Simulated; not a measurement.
# I_O (+1) in a 54-atom cell of MgO (Fm-3m), part 2 of 2

How does the lattice of MgO (Fm-3m) respond to I_O at charge +1, and which states lie at the filling edge? The model is a cell of 54 host atoms with 1 O taken out and 1 I put in.

Plane-wave PAW DFT, r2SCAN; relaxation and single points of a defect supercell at fixed charge in a uniform background.

So far: Starting point; Relaxing the atoms, r2SCAN.

## (3) Single point

Level of this step: plane-wave PAW DFT, r2SCAN; single point of a charged defect supercell on the structure relaxed with r2SCAN; PAW set soft_1.

The relaxed structure is kept and the sampling changed to a 2×2×2 shifted mesh. This run also reports how far each state near the gap is spread.

The sampling is now a 2×2×2 shifted mesh.

The input, qp1.point/input.yaml:

```yaml
crystal:
  checkpoint: "../qp1.relax.run"
  host: checkpoint
total_charge: 1
basis:
  ecutwfc: 500
  xc_grid: 2
hamiltonian:
  xc: r2scan
  pseudopotentials: { kind: paw, paw: { folder: soft_1 } }
kpoints:
  mp_grid: { grid: [2, 2, 2], shift: [0.5, 0.5, 0.5] }
scf:
  occupations: { method: fermi_dirac, width: 0.01 }
  max_iter: 60
output:
  forces: true
  eigenvalues: true
  charged_corrections:
    epsilon: 3.24
    static_epsilon: 10.37
    defect_position: [0.5, 0.5, 0.5]
  eigenstates: { localisation: true }
  populations: true
  band_densities: [{ bands: [v1, v1] }, { bands: [c1, c1] }]
  write_density: true
  write_potential: true
  volumetric_format: npy
checkpoint:
  read: "../qp1.relax.run"
  write: "../qp1.point.run"
  compress: false
  write_wavefunctions: false
  write_every: 100000
```

The run is started by

```
$ dft run input.yaml --threads 4 --pin off --max-ram 7536MiB --backend cpu --events-out ev --progress --plain --runs-dir out
```

Numbers of over 12 decimals in the logs are rounded to 6 here.

The log of the run:

```text
[...]
Warning: at least one further symmetry operation maps every atom of the structure, as the run holds it, onto an atom to within 2.40e-5 (fractional), and is not used: no operation is sought that the atoms, as the run holds them, miss by more than 2.00e-5, [...]
crystal.checkpoint: the structure is that of <dir>, a `relax` run, at its step 6: its result, under r2scan at a charge of 1 e; 54 atoms read, 0 with a starting moment; crystal.structure_sha256 for this input is
[...]
Crystal: 54 atoms, lattice volume = 502.776 Å³
Basis set: ecut = 500 eV, 12675 PW (Γ), exchange–correlation on 144×144×144 points (8 copies of the dense FFT grid, shifted against one another)
Bands: 275, of which v1, the nominal top of the filled ones, is band 221 counted from 1 (220 counted from 0)
Symmetry: 1 space group operations
[...]
k-points: 4 of 8 (time reversal used)
[...]
SCF iter   6: F=-74415.818040 eV  HF=-74415.818040 eV  |F-HF|=1.02e-8  |Δ(HF+E_count)|=   6.99e-8  Δρ=5.49e-6  dr2=9.97e-8  dr2_τ=9.00e-9  ethr=2.26e-11  ⟨swp⟩=12.8  Hψ=8619  notcnv=0
SCF 1 converged in 6 iterations: F = -74415.818040 eV  dr2 = 9.97e-8
[...]
SCF converged after 6 iterations
Free energy (F): -74415.818040 eV
[...]
Internal energy: -74415.818040 eV  (E = F + TS)
E sigma→0 (E₀):  -74415.818040 eV
Fermi energy:    11.747143 eV
[...]
--- Forces (eV/Å), atoms counted from 1 ---
  atom   1  Mg     0.00055811    -0.00050555     0.00044980
  atom   2  O     -0.00309818    -0.00360489    -0.00316502
  [... 19 atoms left out ...]
  atom  22  O     -0.00549455     0.00332428    -0.00665440
  [... 1 atom left out ...]
  atom  24  O      0.00055893     0.00204152    -0.00161577
  [... 3 atoms left out ...]
  atom  28  I      0.00042183    -0.00038633     0.00060590
  atom  29  Mg    -0.00048891    -0.00105461     0.01011612
  [... 3 atoms left out ...]
  atom  33  Mg    -0.00025185     0.00982237    -0.00028543
  [... 1 atom left out ...]
  atom  35  Mg    -0.00827435     0.00000880     0.00064750
  [... 4 atoms left out ...]
  atom  40  O     -0.00152498     0.00290109     0.00045397
  [... 4 atoms left out ...]
  atom  45  Mg     0.00992456    -0.00115844     0.00006265
  [... 1 atom left out ...]
  atom  47  Mg     0.00103897    -0.01053623     0.00101551
  [... 3 atoms left out ...]
  atom  51  Mg     0.00117931    -0.00013364    -0.00931279
  [... 3 atoms left out ...]
  max |Σ_I F_I| component: 3.72e-2 eV/Å
--- Charged-cell corrections in eV (Makov–Payne, q = +1.000 e, ε = 3.240 of the electrons, 10.370 with the ions) ---
[...]
E_corr1          = +0.807157  (monopole, q²α_M/2εL)
  F Makov-Payne    = n/a  (the rows are of the electrons' constant alone; dft place-levels tells what screens the charge)
[...]
--- Band table (eV) ---
[...]
[... further k-points left out ...]
--- Löwdin populations: 54 sites ---
  site symbol       q [e]
     0     Mg      8.4119
     1      O      7.4199
  [... 19 atoms left out ...]
    21      O      7.4213
  [... 1 atom left out ...]
    23      O      7.4215
  [... 3 atoms left out ...]
    27      I     17.5209
    28     Mg      8.4414
  [... 3 atoms left out ...]
    32     Mg      8.4413
  [... 1 atom left out ...]
    34     Mg      8.4413
  [... 4 atoms left out ...]
    39      O      7.4215
  [... 4 atoms left out ...]
    44     Mg      8.4413
  [... 1 atom left out ...]
    46     Mg      8.4414
  [... 3 atoms left out ...]
    50     Mg      8.4413
  [... 3 atoms left out ...]
  spilling = 0.008450 (of n_electrons = 442.000000)
--- Band densities, each state counted as filled ---
  window                                       electrons  max residual (eV)  cut levels
  bands: [v1, v1]                               2.000000             2.9e-9           1
  bands: [c1, c1]                               2.000000             1.7e-4           0
```

It took 70 s on 4 threads of Arm Neoverse V1, shared host; peak memory 3.5 GiB.

Under r2SCAN at a 2×2×2 shifted mesh the largest force component on this structure is 0.02 eV/Å.

From eigenstates.tsv, first k-point; energies on the run's zero. The participation number counts the atoms that a state is spread over, of 54; bands count from 0.

```csv
spin,band,energy (eV),occupation,participation,largest share on,share
both,215,7.991,2.00,17.1,O2,0.11
both,216,8.140,2.00,23.1,O20,0.07
both,217,8.140,2.00,23.1,O8,0.07
both,218,8.494,2.00,8.7,I28,0.24
both,219,8.825,2.00,8.9,I28,0.21
both,220,8.825,2.00,8.9,I28,0.21
both,221,14.662,0.00,53.2,O6,0.02
both,222,16.416,0.00,51.1,I28,0.04
both,223,16.820,0.00,43.2,I28,0.06
both,224,16.823,0.00,30.1,I28,0.11
both,225,16.823,0.00,30.1,I28,0.11
```

Under r2SCAN at the first k-point of a 2×2×2 shifted mesh, the highest filled state is spread over 9 of 54 atoms, and the lowest empty one, 5.84 eV above it, is spread over 53 of 54 atoms.

Valence electrons by atom (Löwdin), nearest atoms first, with the excess over far atoms of the same element, which can also hold differences between inequivalent host sites (the log counts sites from 0):

```csv
atom,distance from the centre (Å),electrons,excess
I28,0.01,17.521,-
Mg45,2.41,8.441,0.010
Mg29,2.41,8.441,0.010
Mg47,2.41,8.441,0.010
Mg33,2.42,8.441,0.010
Mg51,2.42,8.441,0.010
Mg35,2.42,8.441,0.010
O22,3.01,7.421,-0.003
```

Smooth density of the highest filled band in the ac plane at fractional y = 0.500, through the centre, with atoms of O and I within 0.45 Å of it.

Ten even steps from '0' (0.00 Å⁻³) to '9' (0.25 Å⁻³), each cell a mean:
```
0000000000000000000000000
0122000000000000000000000
0159200000012100000000000
0026630000002100000000000
0000692000002200000000000
0000142000000100000000000
0000000000000000000000000
0000000000000000000000000
0000000001210000000000000
0000000012221000000000000
0010000001231000000100000
0012220000113100000122100
0001120000001321000011200
0000000000000122100000000
0000000000000122100000000
0000000000000011000000000
0000000000000000000000000
0000000000000000000210000
0000000000012000001581000
0000000000002100000395100
0000000000002100000017720
0000000000001100000003520
0000000000000000000000110
0000000000000000000000000
```
Columns run along a (8.9 Å), rows up along c (8.9 Å). Atoms in or near the plane, at fractional coordinates: O at (0.17, 0.17), O at (0.16, 0.50), O at (0.16, 0.84), O at (0.50, 0.16), I at (0.50, 0.50), O at (0.50, 0.84), O at (0.84, 0.16), O at (0.84, 0.50), O at (0.83, 0.83).

Smooth density of the lowest empty band in the ac plane at fractional y = 0.500, through the centre, with atoms of O and I within 0.45 Å of it.

Ten steps, logarithmic in the rise over the least value, from '_' (0.000 Å⁻³) to '@' (0.053 Å⁻³), each cell a mean:
```
::....::--++++++==--......::--====--------======--
::..==++----++++==--::====::::====--::----::--====
--::**%%%%==--++==--==##%%**::--==--::**%%##----==
==::++@@@@**----==--::##@@@@++::====::**@@@@##::==
====--**%%##--::----::==##%%**::====----%%@@%%----
++++==--====::..::--::..--++==::==++++----****----
++++++==--....__........____..::==++++++--::::::--
==++++++==--::........____....--====++++====----==
------------::....::::::..__..::------------======
::..----::::::....::====--::....::::..----::::----
::::**%%##--....__::==--::--::........++%%##==::--
::..**@@@@**::____..--::__..--::____..++%%@@##--::
::::--##@@##==__..__::--::::----..__..::**@@%%==..
----::--++++--..::....::----==--........::++**--..
--====--::::::::--::....::------....::----::::::::
==================--::..____........::--==========
==--::::====++++==--::..__..............--==++++++
==::--==::--++++==--::--::....::::....::::::==++++
==::++%%##==--====----##**==..----::..++****--==++
==::++@@@@%%----==----%%@@%%==::====::++%%@@##::==
==----##@@%%++::====::**@@@@**::======--##@@%%==::
--==----++**==::--==--::++##++::==++++----**##==..
--====--::::::::--==--::..::..::==++++++--::::....
::----==============----::::::--====++++====--::::
```
Columns run along a (8.9 Å), rows up along c (8.9 Å). Atoms in or near the plane, at fractional coordinates: O at (0.17, 0.17), O at (0.16, 0.50), O at (0.16, 0.84), O at (0.50, 0.16), I at (0.50, 0.50), O at (0.50, 0.84), O at (0.84, 0.16), O at (0.84, 0.50), O at (0.83, 0.83).

Electrostatic potential energy in the ac plane at fractional y = 0.500, through the centre, with atoms of O and I within 0.45 Å of it. With pseudopotentials it is smooth inside the atoms' cores, unlike the true potential.

Values in eV, 13 rows by 16 columns, each cell a mean:
```
 11   9   8  11  10  11  11   7  11  10  10  12   9  10  11  10
 11  -5 -24  -7  11  11   6 -22 -17   8  11  11 -14 -21   2  11
 11   8 -16 -20   8  12  12  -5 -23  -3  11  11   2 -22 -15  11
 10  10  11   9  12  12  11  12  10  11  11  10  11  10   8  12
 11  11  11  12  11   9   1  -2   7  11  11  12  11  11  11  10
 11  -1 -12   5  12   7 -21 -19 -18  -2  11  12  -6 -10   7  11
 12   2 -26 -21   9  10 -10 -12   1 -22   4  12  -4 -28 -16  11
 11  11   5  -2  10  12   8  -8 -20 -23   1  11  12   3   0  11
 11  11  12  11  11  11  12  11   8   5   9  12  12  12  11  11
 11   6   0   9  10  11  10   2   8  12  11  12   4   4  11  10
 12  -1 -27 -17  10  11   7 -23 -23   5  12  12 -11 -27  -7  11
 11  11  -4 -14   7  11  11   1 -16  -1  11  11   8 -11 -12  11
 11  11  11  11  11  11  10  11  11  11  11  10  11  11  11  12
```
Columns run along a (8.9 Å; values clipped at the 3rd and 97th percentile), rows up along c (8.9 Å). Atoms in or near the plane, at fractional coordinates: O at (0.17, 0.17), O at (0.16, 0.50), O at (0.16, 0.84), O at (0.50, 0.16), I at (0.50, 0.50), O at (0.50, 0.84), O at (0.84, 0.16), O at (0.84, 0.50), O at (0.83, 0.83).

## (4) What came out

| Item | Value |
| --- | --- |
| charge | +1 |
| total moment | none, the run has no spin polarisation |
| energy gained in the first finished relaxation of this state as set up | 9.83 eV, from the randomly displaced start |
| largest displacement from the ideal sites | 0.31 Å |
| neighbours of I28 | Mg 2.41, Mg 2.41, Mg 2.41, Mg 2.41, Mg 2.41, Mg 2.41 Å |
| move of I28 off its site | 0.00 Å |
| highest filled state at the first k-point | spread over 9 of 54 atoms |
| lowest empty state at the first k-point | 5.84 eV above it, spread over 53 of 54 atoms |

At charge +1 the cell relaxes by 9.83 eV from its start (a figure that depends in part on that start) in its first finished relaxation; after the last one (r2SCAN) atoms stand up to 0.31 Å from the ideal sites; at the first k-point the highest filled state is spread over 9 of 54 atoms and the lowest empty one lies 5.84 eV above it. The energy fell by 9.828 eV from the randomly displaced start; against the sites as typed, Mg45 ends farthest off, by 0.31 Å, once the mean shift is taken out. What this leaves open: the images are only 8.9 Å apart; r2SCAN makes the gap too small and tends to spread out bound carriers; spin–orbit coupling, which can matter with heavy atoms, is left out.

[Logs are printed without paths, hosts, clocks, repeated set-up lines and the standing remarks that a program may print on its own settings, such as how far it seeks lower states.]

[Hosts, paths, dates, database ids (printed as entryN), source tags and the programs' standing remarks are cut or masked in the printed files.]

[A defect's name tells the site on which it was built; relaxed atoms can leave that site.]

[For some hosts the program warned that the k-mesh of the response run may be too coarse for force constants and the static dielectric constant; such warnings are not shown here.]
